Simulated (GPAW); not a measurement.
# Collinear magnetic orders of MnNi3 with GPAW, part 2 of 2

Does MnNi3 prefer parallel or opposed moments, or none?

GPAW 26.7.0; PBE; plane waves with GPAW's PAW setups, scalar-relativistic.

So far, largest spin moment in the augmentation sphere (μB): step 2 (start 1: ferro ++++) 3.19; step 3 (start 2: antiferro q=(0,0,1/2) +-+--++-) 3.18.

## 4. Run 3 (antiferro q=(0,0,1/2) +-+-+-+-)

Reversing part of the moments tests the sign of the couplings between them.

This order needs a doubled cell of 8 atoms. Its mesh is chosen so that both cells sample the same points.

File order3.py:

```python
import json
import numpy as np
from ase import Atoms
from ase.parallel import paropen, parprint
from gpaw import GPAW

atoms = Atoms(['Mn', 'Mn', 'Ni', 'Ni', 'Ni', 'Ni', 'Ni', 'Ni'],
    cell=[[3.593, 0.0, 0.0],
         [0.0, 3.593, 0.0],
         [0.0, 0.0, 7.186]],
    scaled_positions=[[0.0, 0.0, 0.0],
         [0.0, 0.0, 0.5],
         [0.0, 0.5, 0.25],
         [0.0, 0.5, 0.75],
         [0.5, 0.0, 0.25],
         [0.5, 0.0, 0.75],
         [0.5, 0.5, 0.0],
         [0.5, 0.5, 0.5]],
    pbc=True,
    magmoms=[3.5, -3.5, 1.0, -1.0, 1.0, -1.0, 1.0, -1.0])
atoms.calc = GPAW(mode={'name': 'pw', 'ecut': 550},
    xc='PBE',
    kpts={'size': (8, 8, 4), 'gamma': True},
    occupations={'name': 'fermi-dirac', 'width': 0.05},
    convergence={'density': 1e-05, 'energy': 1e-05},
    maxiter=200,
    symmetry={'tolerance': 1e-4},
    txt='order3.txt')
e = atoms.get_potential_energy(force_consistent=True)
res = {'free_energy': e, 'energy_sigma0': atoms.get_potential_energy(), 'fermi_energy': atoms.calc.get_fermi_level()}
res['moments'] = atoms.get_magnetic_moments().tolist()
res['total'] = atoms.get_magnetic_moment()
parprint('site moments (muB):', np.round(res['moments'], 3))
parprint(f"total moment: {res['total']:.3f} muB")
parprint(f'free energy: {e:.6f} eV')
atoms.calc.write('order3.gpw')
with paropen('results.json', 'w') as f:
    json.dump(res, f)
```

The run is started by

```bash
$ OMP_NUM_THREADS=1 mpirun -n 4 gpaw python order3.py > order3.log
```

Log:

```text
site moments (muB): [ 3.178 -3.178 -0.     0.    -0.     0.     0.168 -0.167]
total moment: 0.001 muB
free energy: -63.654656 eV

--- order3.txt ---
Input parameters:
  mode=PW(ecut=550),
  convergence={'density': 1e-05, 'energy': 1e-05},
  kpts=MonkhorstPack(size=(8, 8, 4), gamma=True),
  maxiter=200,
  occupations=Occupations(name='fermi-dirac', width=0.05),
  symmetry=Symmetry(tolerance=0.0001),
  xc=XC(name='PBE')

[...]
|         54 |         7.653 |     1.000 |         7.653 |     1.000 |
[...]
|         64 |         9.861 |     0.000 |         9.861 |     0.000 |
|         65 |        10.006 |     0.000 |        10.006 |     0.000 |
|         66 |        10.006 |     0.000 |        10.006 |     0.000 |
|        ... |               |           |               |           |
|         79 |        18.422 |     0.000 |        18.422 |     0.000 |

No gap
No difference between direct/indirect transitions

[key lines of the parts left out:]
Free energy:     -63.654656
Converged in 29 steps
dipole moment: (-30.957928, -30.957928, -30.965729)  # |e|*Ang
Fermi level: 8.272
```

Run time: 4.2 min. Hardware: 4 MPI ranks of Arm Neoverse V1, shared host; peak memory 1.2 GiB; 17 min of CPU time.

Spin moment in the augmentation sphere by atom:

```csv
atom,spin moment in the augmentation sphere (μB)
Mn1,3.18
Mn2,-3.18
Ni3,0.00
Ni4,0.00
Ni5,0.00
Ni6,0.00
Ni7,0.17
Ni8,-0.17
```

This step gave:

```yaml
magnetization: 0 μB
final_state: antiferromagnetic
```

The moments seeded on 4 Ni atoms fell under 0.15 μB.

It lies 47.0 meV a seeded atom over the first start, and its largest moment is 3.18 μB against 3.19 μB.

## 5. Start 4: antiferro q=(1/2,1/2,1/2) +-+-+-+-

An opposed order shows whether the pairs that it reverses prefer unlike signs.

The cell is doubled to 8 atoms to hold this order. Its mesh is chosen so that both cells sample the same points.

File order4.py:

```python
import json
import numpy as np
from ase import Atoms
from ase.parallel import paropen, parprint
from gpaw import GPAW

atoms = Atoms(['Mn', 'Mn', 'Ni', 'Ni', 'Ni', 'Ni', 'Ni', 'Ni'],
    cell=[[7.186, 0.0, 0.0],
         [3.593, 3.593, 0.0],
         [3.593, 0.0, 3.593]],
    scaled_positions=[[0.0, 0.0, 0.0],
         [0.5, 0.0, 0.0],
         [0.5, 0.5, 0.5],
         [0.0, 0.5, 0.5],
         [0.0, 0.0, 0.5],
         [0.5, 0.0, 0.5],
         [0.0, 0.5, 0.0],
         [0.5, 0.5, 0.0]],
    pbc=True,
    magmoms=[3.5, -3.5, 1.0, -1.0, 1.0, -1.0, 1.0, -1.0])
atoms.calc = GPAW(mode={'name': 'pw', 'ecut': 550},
    xc='PBE',
    kpts={'size': (4, 8, 8), 'gamma': True},
    occupations={'name': 'fermi-dirac', 'width': 0.05},
    convergence={'density': 1e-05, 'energy': 1e-05},
    maxiter=200,
    symmetry={'tolerance': 1e-4},
    txt='order4.txt')
e = atoms.get_potential_energy(force_consistent=True)
res = {'free_energy': e, 'energy_sigma0': atoms.get_potential_energy(), 'fermi_energy': atoms.calc.get_fermi_level()}
res['moments'] = atoms.get_magnetic_moments().tolist()
res['total'] = atoms.get_magnetic_moment()
parprint('site moments (muB):', np.round(res['moments'], 3))
parprint(f"total moment: {res['total']:.3f} muB")
parprint(f'free energy: {e:.6f} eV')
atoms.calc.write('order4.gpw')
with paropen('results.json', 'w') as f:
    json.dump(res, f)
```

The run is started by

```bash
$ OMP_NUM_THREADS=1 mpirun -n 4 gpaw python order4.py > order4.log
```

Log:

```text
site moments (muB): [ 3.123 -3.123 -0.     0.     0.    -0.     0.    -0.   ]
total moment: 0.000 muB
free energy: -63.551479 eV

--- order4.txt ---
Input parameters:
  mode=PW(ecut=550),
  convergence={'density': 1e-05, 'energy': 1e-05},
  kpts=MonkhorstPack(size=(4, 8, 8), gamma=True),
  maxiter=200,
  occupations=Occupations(name='fermi-dirac', width=0.05),
  symmetry=Symmetry(tolerance=0.0001),
  xc=XC(name='PBE')

[...]
|         55 |         8.194 |     0.946 |         8.194 |     0.946 |
[...]
|         65 |         8.439 |     0.114 |         8.439 |     0.114 |
|         66 |        10.008 |     0.000 |        10.008 |     0.000 |
|         67 |        10.008 |     0.000 |        10.008 |     0.000 |
|        ... |               |           |               |           |
|         79 |        17.702 |     0.000 |        17.702 |     0.000 |

No gap
No difference between direct/indirect transitions

[key lines of the parts left out:]
Free energy:     -63.551479
Converged in 21 steps
dipole moment: (-122.351661, -30.986633, -30.986633)  # |e|*Ang
Fermi level: 8.337
```

The job ended after 8.8 min (4 MPI ranks; peak memory 1.8 GiB; 35 min of CPU time).

This step gave:

```yaml
magnetization: 0 μB
final_state: antiferromagnetic
largest_moment: 3.123 μB
```

The moments seeded on 6 Ni atoms fell under 0.15 μB.

It lies 59.9 meV a seeded atom over the first start, and its largest moment is 3.12 μB against 3.19 μB.

## 6. Start 5: antiferro q=(0,1/2,1/2) +-+-+-+-

Reversing part of the moments tests the sign of the couplings between them.

The cell is doubled to 8 atoms to hold this order. Its mesh is chosen so that both cells sample the same points.

File order5.py:

```python
import json
import numpy as np
from ase import Atoms
from ase.parallel import paropen, parprint
from gpaw import GPAW

atoms = Atoms(['Mn', 'Mn', 'Ni', 'Ni', 'Ni', 'Ni', 'Ni', 'Ni'],
    cell=[[3.593, 0.0, 0.0],
         [0.0, 7.186, 0.0],
         [0.0, 3.593, 3.593]],
    scaled_positions=[[0.0, 0.0, 0.0],
         [0.0, 0.5, 0.0],
         [0.0, 0.0, 0.5],
         [0.0, 0.5, 0.5],
         [0.5, 0.75, 0.5],
         [0.5, 0.25, 0.5],
         [0.5, 0.25, 0.0],
         [0.5, 0.75, 0.0]],
    pbc=True,
    magmoms=[3.5, -3.5, 1.0, -1.0, 1.0, -1.0, 1.0, -1.0])
atoms.calc = GPAW(mode={'name': 'pw', 'ecut': 550},
    xc='PBE',
    kpts={'size': (8, 4, 8), 'gamma': True},
    occupations={'name': 'fermi-dirac', 'width': 0.05},
    convergence={'density': 1e-05, 'energy': 1e-05},
    maxiter=200,
    symmetry={'tolerance': 1e-4},
    txt='order5.txt')
e = atoms.get_potential_energy(force_consistent=True)
res = {'free_energy': e, 'energy_sigma0': atoms.get_potential_energy(), 'fermi_energy': atoms.calc.get_fermi_level()}
res['moments'] = atoms.get_magnetic_moments().tolist()
res['total'] = atoms.get_magnetic_moment()
parprint('site moments (muB):', np.round(res['moments'], 3))
parprint(f"total moment: {res['total']:.3f} muB")
parprint(f'free energy: {e:.6f} eV')
atoms.calc.write('order5.gpw')
with paropen('results.json', 'w') as f:
    json.dump(res, f)
```

The run is started by

```bash
$ OMP_NUM_THREADS=1 mpirun -n 4 gpaw python order5.py > order5.log
```

Log:

```text
site moments (muB): [ 3.179 -3.179  0.    -0.     0.     0.     0.     0.   ]
total moment: 0.000 muB
free energy: -63.633742 eV

--- order5.txt ---
Input parameters:
  mode=PW(ecut=550),
  convergence={'density': 1e-05, 'energy': 1e-05},
  kpts=MonkhorstPack(size=(8, 4, 8), gamma=True),
  maxiter=200,
  occupations=Occupations(name='fermi-dirac', width=0.05),
  symmetry=Symmetry(tolerance=0.0001),
  xc=XC(name='PBE')

[...]
|         54 |         7.654 |     1.000 |         7.654 |     1.000 |
[...]
|         64 |         9.574 |     0.000 |         9.574 |     0.000 |
|         65 |         9.574 |     0.000 |         9.574 |     0.000 |
|         66 |         9.968 |     0.000 |         9.968 |     0.000 |
|        ... |               |           |               |           |
|         79 |        19.910 |     0.000 |        19.910 |     0.000 |

No gap
No difference between direct/indirect transitions

[key lines of the parts left out:]
Free energy:     -63.633742
Converged in 31 steps
dipole moment: (-30.963432, -61.918892, -30.955504)  # |e|*Ang
Fermi level: 8.254
```

Wall time 10 min (4 MPI ranks); peak memory 1.7 GiB.

Numbers from this step:

- magnetization: 0 μB
- final state: antiferromagnetic
- largest moment: 3.179 μB

The moments seeded on 6 Ni atoms fell under 0.15 μB.

It lies 49.6 meV a seeded atom over the first start, and its largest moment is 3.18 μB against 3.19 μB.

## 7. Start 6: ferri +++-

Another pattern of signs weighs the neighbour shells otherwise.

File order6.py:

```python
import json
import numpy as np
from ase import Atoms
from ase.parallel import paropen, parprint
from gpaw import GPAW

atoms = Atoms(['Mn', 'Ni', 'Ni', 'Ni'],
    cell=[[3.593, 0.0, 0.0],
         [0.0, 3.593, 0.0],
         [0.0, 0.0, 3.593]],
    scaled_positions=[[0.0, 0.0, 0.0],
         [0.0, 0.5, 0.5],
         [0.5, 0.0, 0.5],
         [0.5, 0.5, 0.0]],
    pbc=True,
    magmoms=[3.5, 1.0, 1.0, -1.0])
atoms.calc = GPAW(mode={'name': 'pw', 'ecut': 550},
    xc='PBE',
    kpts={'size': (8, 8, 8), 'gamma': True},
    occupations={'name': 'fermi-dirac', 'width': 0.05},
    convergence={'density': 1e-05, 'energy': 1e-05},
    maxiter=200,
    symmetry={'tolerance': 1e-4},
    txt='order6.txt')
e = atoms.get_potential_energy(force_consistent=True)
res = {'free_energy': e, 'energy_sigma0': atoms.get_potential_energy(), 'fermi_energy': atoms.calc.get_fermi_level()}
res['moments'] = atoms.get_magnetic_moments().tolist()
res['total'] = atoms.get_magnetic_moment()
parprint('site moments (muB):', np.round(res['moments'], 3))
parprint(f"total moment: {res['total']:.3f} muB")
parprint(f'free energy: {e:.6f} eV')
atoms.calc.write('order6.gpw')
with paropen('results.json', 'w') as f:
    json.dump(res, f)
```

The run is started by

```bash
$ OMP_NUM_THREADS=1 mpirun -n 4 gpaw python order6.py > order6.log
```

Log:

```text
site moments (muB): [3.187 0.589 0.589 0.589]
total moment: 4.921 muB
free energy: -32.015378 eV

--- order6.txt ---
Input parameters:
  mode=PW(ecut=550),
  convergence={'density': 1e-05, 'energy': 1e-05},
  kpts=MonkhorstPack(size=(8, 8, 8), gamma=True),
  maxiter=200,
  occupations=Occupations(name='fermi-dirac', width=0.05),
  symmetry=Symmetry(tolerance=0.0001),
  xc=XC(name='PBE')

Diagonalizing LCAO Hamiltonian
[...]
|         23 |         7.152 |     1.000 |         7.854 |     1.000 |
[...]
|         33 |         8.406 |     0.050 |        10.709 |     0.000 |
|         34 |        10.609 |     0.000 |        10.759 |     0.000 |
|         35 |        10.609 |     0.000 |        10.759 |     0.000 |
|        ... |               |           |               |           |
|         44 |        22.930 |     0.000 |        23.439 |     0.000 |

No gap
No difference between direct/indirect transitions

[key lines of the parts left out:]
Free energy:     -32.015378
Converged in 17 steps
dipole moment: (-15.477774, -15.477774, -15.477774)  # |e|*Ang
Fermi level: 8.259
```

It took 59 s on 4 MPI ranks; peak memory 0.87 GiB; 3.9 min of CPU time.

Read from the output:

```
magnetization  : 4.921 μB
final state    : ferromagnetic
largest moment : 3.187 μB
```

On 1 Ni atom the moment turned against its typed sign.

It lies level with the first start, and its largest moment is 3.19 μB against 3.19 μB.

## 8. Start 7: no spin polarisation

A run without seeds gives the energy of the state without moments.

File nospin.py:

```python
import json
import numpy as np
from ase import Atoms
from ase.parallel import paropen, parprint
from gpaw import GPAW

atoms = Atoms(['Mn', 'Ni', 'Ni', 'Ni'],
    cell=[[3.593, 0.0, 0.0],
         [0.0, 3.593, 0.0],
         [0.0, 0.0, 3.593]],
    scaled_positions=[[0.0, 0.0, 0.0],
         [0.0, 0.5, 0.5],
         [0.5, 0.0, 0.5],
         [0.5, 0.5, 0.0]],
    pbc=True)
atoms.calc = GPAW(mode={'name': 'pw', 'ecut': 550},
    xc='PBE',
    kpts={'size': (8, 8, 8), 'gamma': True},
    occupations={'name': 'fermi-dirac', 'width': 0.05},
    convergence={'density': 1e-05, 'energy': 1e-05},
    maxiter=200,
    symmetry={'tolerance': 1e-4},
    txt='nospin.txt')
e = atoms.get_potential_energy(force_consistent=True)
res = {'free_energy': e, 'energy_sigma0': atoms.get_potential_energy(), 'fermi_energy': atoms.calc.get_fermi_level()}
parprint(f'free energy: {e:.6f} eV')
atoms.calc.write('nospin.gpw')
with paropen('results.json', 'w') as f:
    json.dump(res, f)
```

The run is started by

```bash
$ OMP_NUM_THREADS=1 mpirun -n 4 gpaw python nospin.py > nospin.log
```

Log:

```text
free energy: -30.921730 eV

--- nospin.txt ---
Input parameters:
  mode=PW(ecut=550),
  convergence={'density': 1e-05, 'energy': 1e-05},
  kpts=MonkhorstPack(size=(8, 8, 8), gamma=True),
  maxiter=200,
  occupations=Occupations(name='fermi-dirac', width=0.05),
  symmetry=Symmetry(tolerance=0.0001),
  xc=XC(name='PBE')

Diagonalizing LCAO Hamiltonian
Converting LCAO to pw mode
   .--------.
  /|        |
 * |        |
[...]
|        ... |               |           |
|         21 |         6.403 |     2.000 |
|         22 |         6.403 |     2.000 |
|         23 |         7.448 |     2.000 |
|         24 |         7.448 |     2.000 |
[...]
|         34 |        10.639 |     0.000 |
|         35 |        10.639 |     0.000 |
|         36 |        10.639 |     0.000 |
|        ... |               |           |
|         41 |        21.926 |     0.000 |

No gap
No difference between direct/indirect transitions

[key lines of the parts left out:]
Free energy:     -30.921730
Converged in 12 steps
dipole moment: (-15.545439, -15.545439, -15.545439)  # |e|*Ang
Fermi level: 8.341
```

The job ended after 13 s (4 MPI ranks; peak memory 0.73 GiB).

Numbers from this step:

```
final state : non-magnetic (no spin polarisation)
```

It lies 273 meV a seeded atom over the first start.

## 9. The states side by side

These are free energies at a smearing of 0.05 eV, so its entropy term is in the differences. They are divided by the number of seeded atoms, so that cells of unlike size compare. Wavevectors q in the names are fractions of the reciprocal vectors of the first run's cell.

Orders:

```csv
start,final state,typed order kept,energy over the lowest (meV a seeded atom),largest site moment (μB),net moment (μB a primitive cell),mesh matched,CPU time (s)
ferro ++++,ferromagnetic,yes,0,3.187,4.921,yes,110.4
"antiferro q=(0,0,1/2) +-+--++-",antiferromagnetic,no,47.01,3.178,0,yes,870.7
"antiferro q=(0,0,1/2) +-+-+-+-",antiferromagnetic,no,47.01,3.178,4.65e-4,yes,1012
"antiferro q=(1/2,1/2,1/2) +-+-+-+-",antiferromagnetic,no,59.91,3.123,0,yes,2122
"antiferro q=(0,1/2,1/2) +-+-+-+-",antiferromagnetic,no,49.63,3.179,1.33e-4,yes,2476
ferri +++-,ferromagnetic,no,0,3.187,4.921,yes,236.4
no spin polarisation,non-magnetic,-,273.4,0,0,yes,52.04
```

## 10. Summary of results

| Item | Value |
| --- | --- |
| lowest state found | ferromagnetic (typed ferro ++++) |
| largest site moment | 3.19 μB |
| next state | antiferromagnetic, 47.0 meV a seeded atom higher |
| energy gained by spin polarisation | 273 meV a seeded atom |

In words: The lowest state found is ferromagnetic, reached from the start ferro ++++, with moments up to 3.19 μB. The next state costs 47 meV a seeded atom. Forming the largest moments gains far more than ordering them, so they should outlast the ordering temperature. 5 starts left the typed pattern (a sign turned or a seeded moment died), so such an energy belongs to the state reached, not the one typed. This is the lowest of 7 finished starts, no proof of the ground state.

[Logs and program files are shortened in this print: banners, set-up blocks, solver, clock and traceback lines can be left out without a mark of their own.]

[Logs are printed without paths, hosts, clocks, repeated set-up lines and the standing remarks that a program may print on its own settings, such as how far it seeks lower states.]

[Hosts, paths, dates, database ids (printed as entryN), source tags and the programs' standing remarks are cut or masked in the printed files.]

[Where a cell is said to come from a database of computed structures, the database is the Materials Project.]
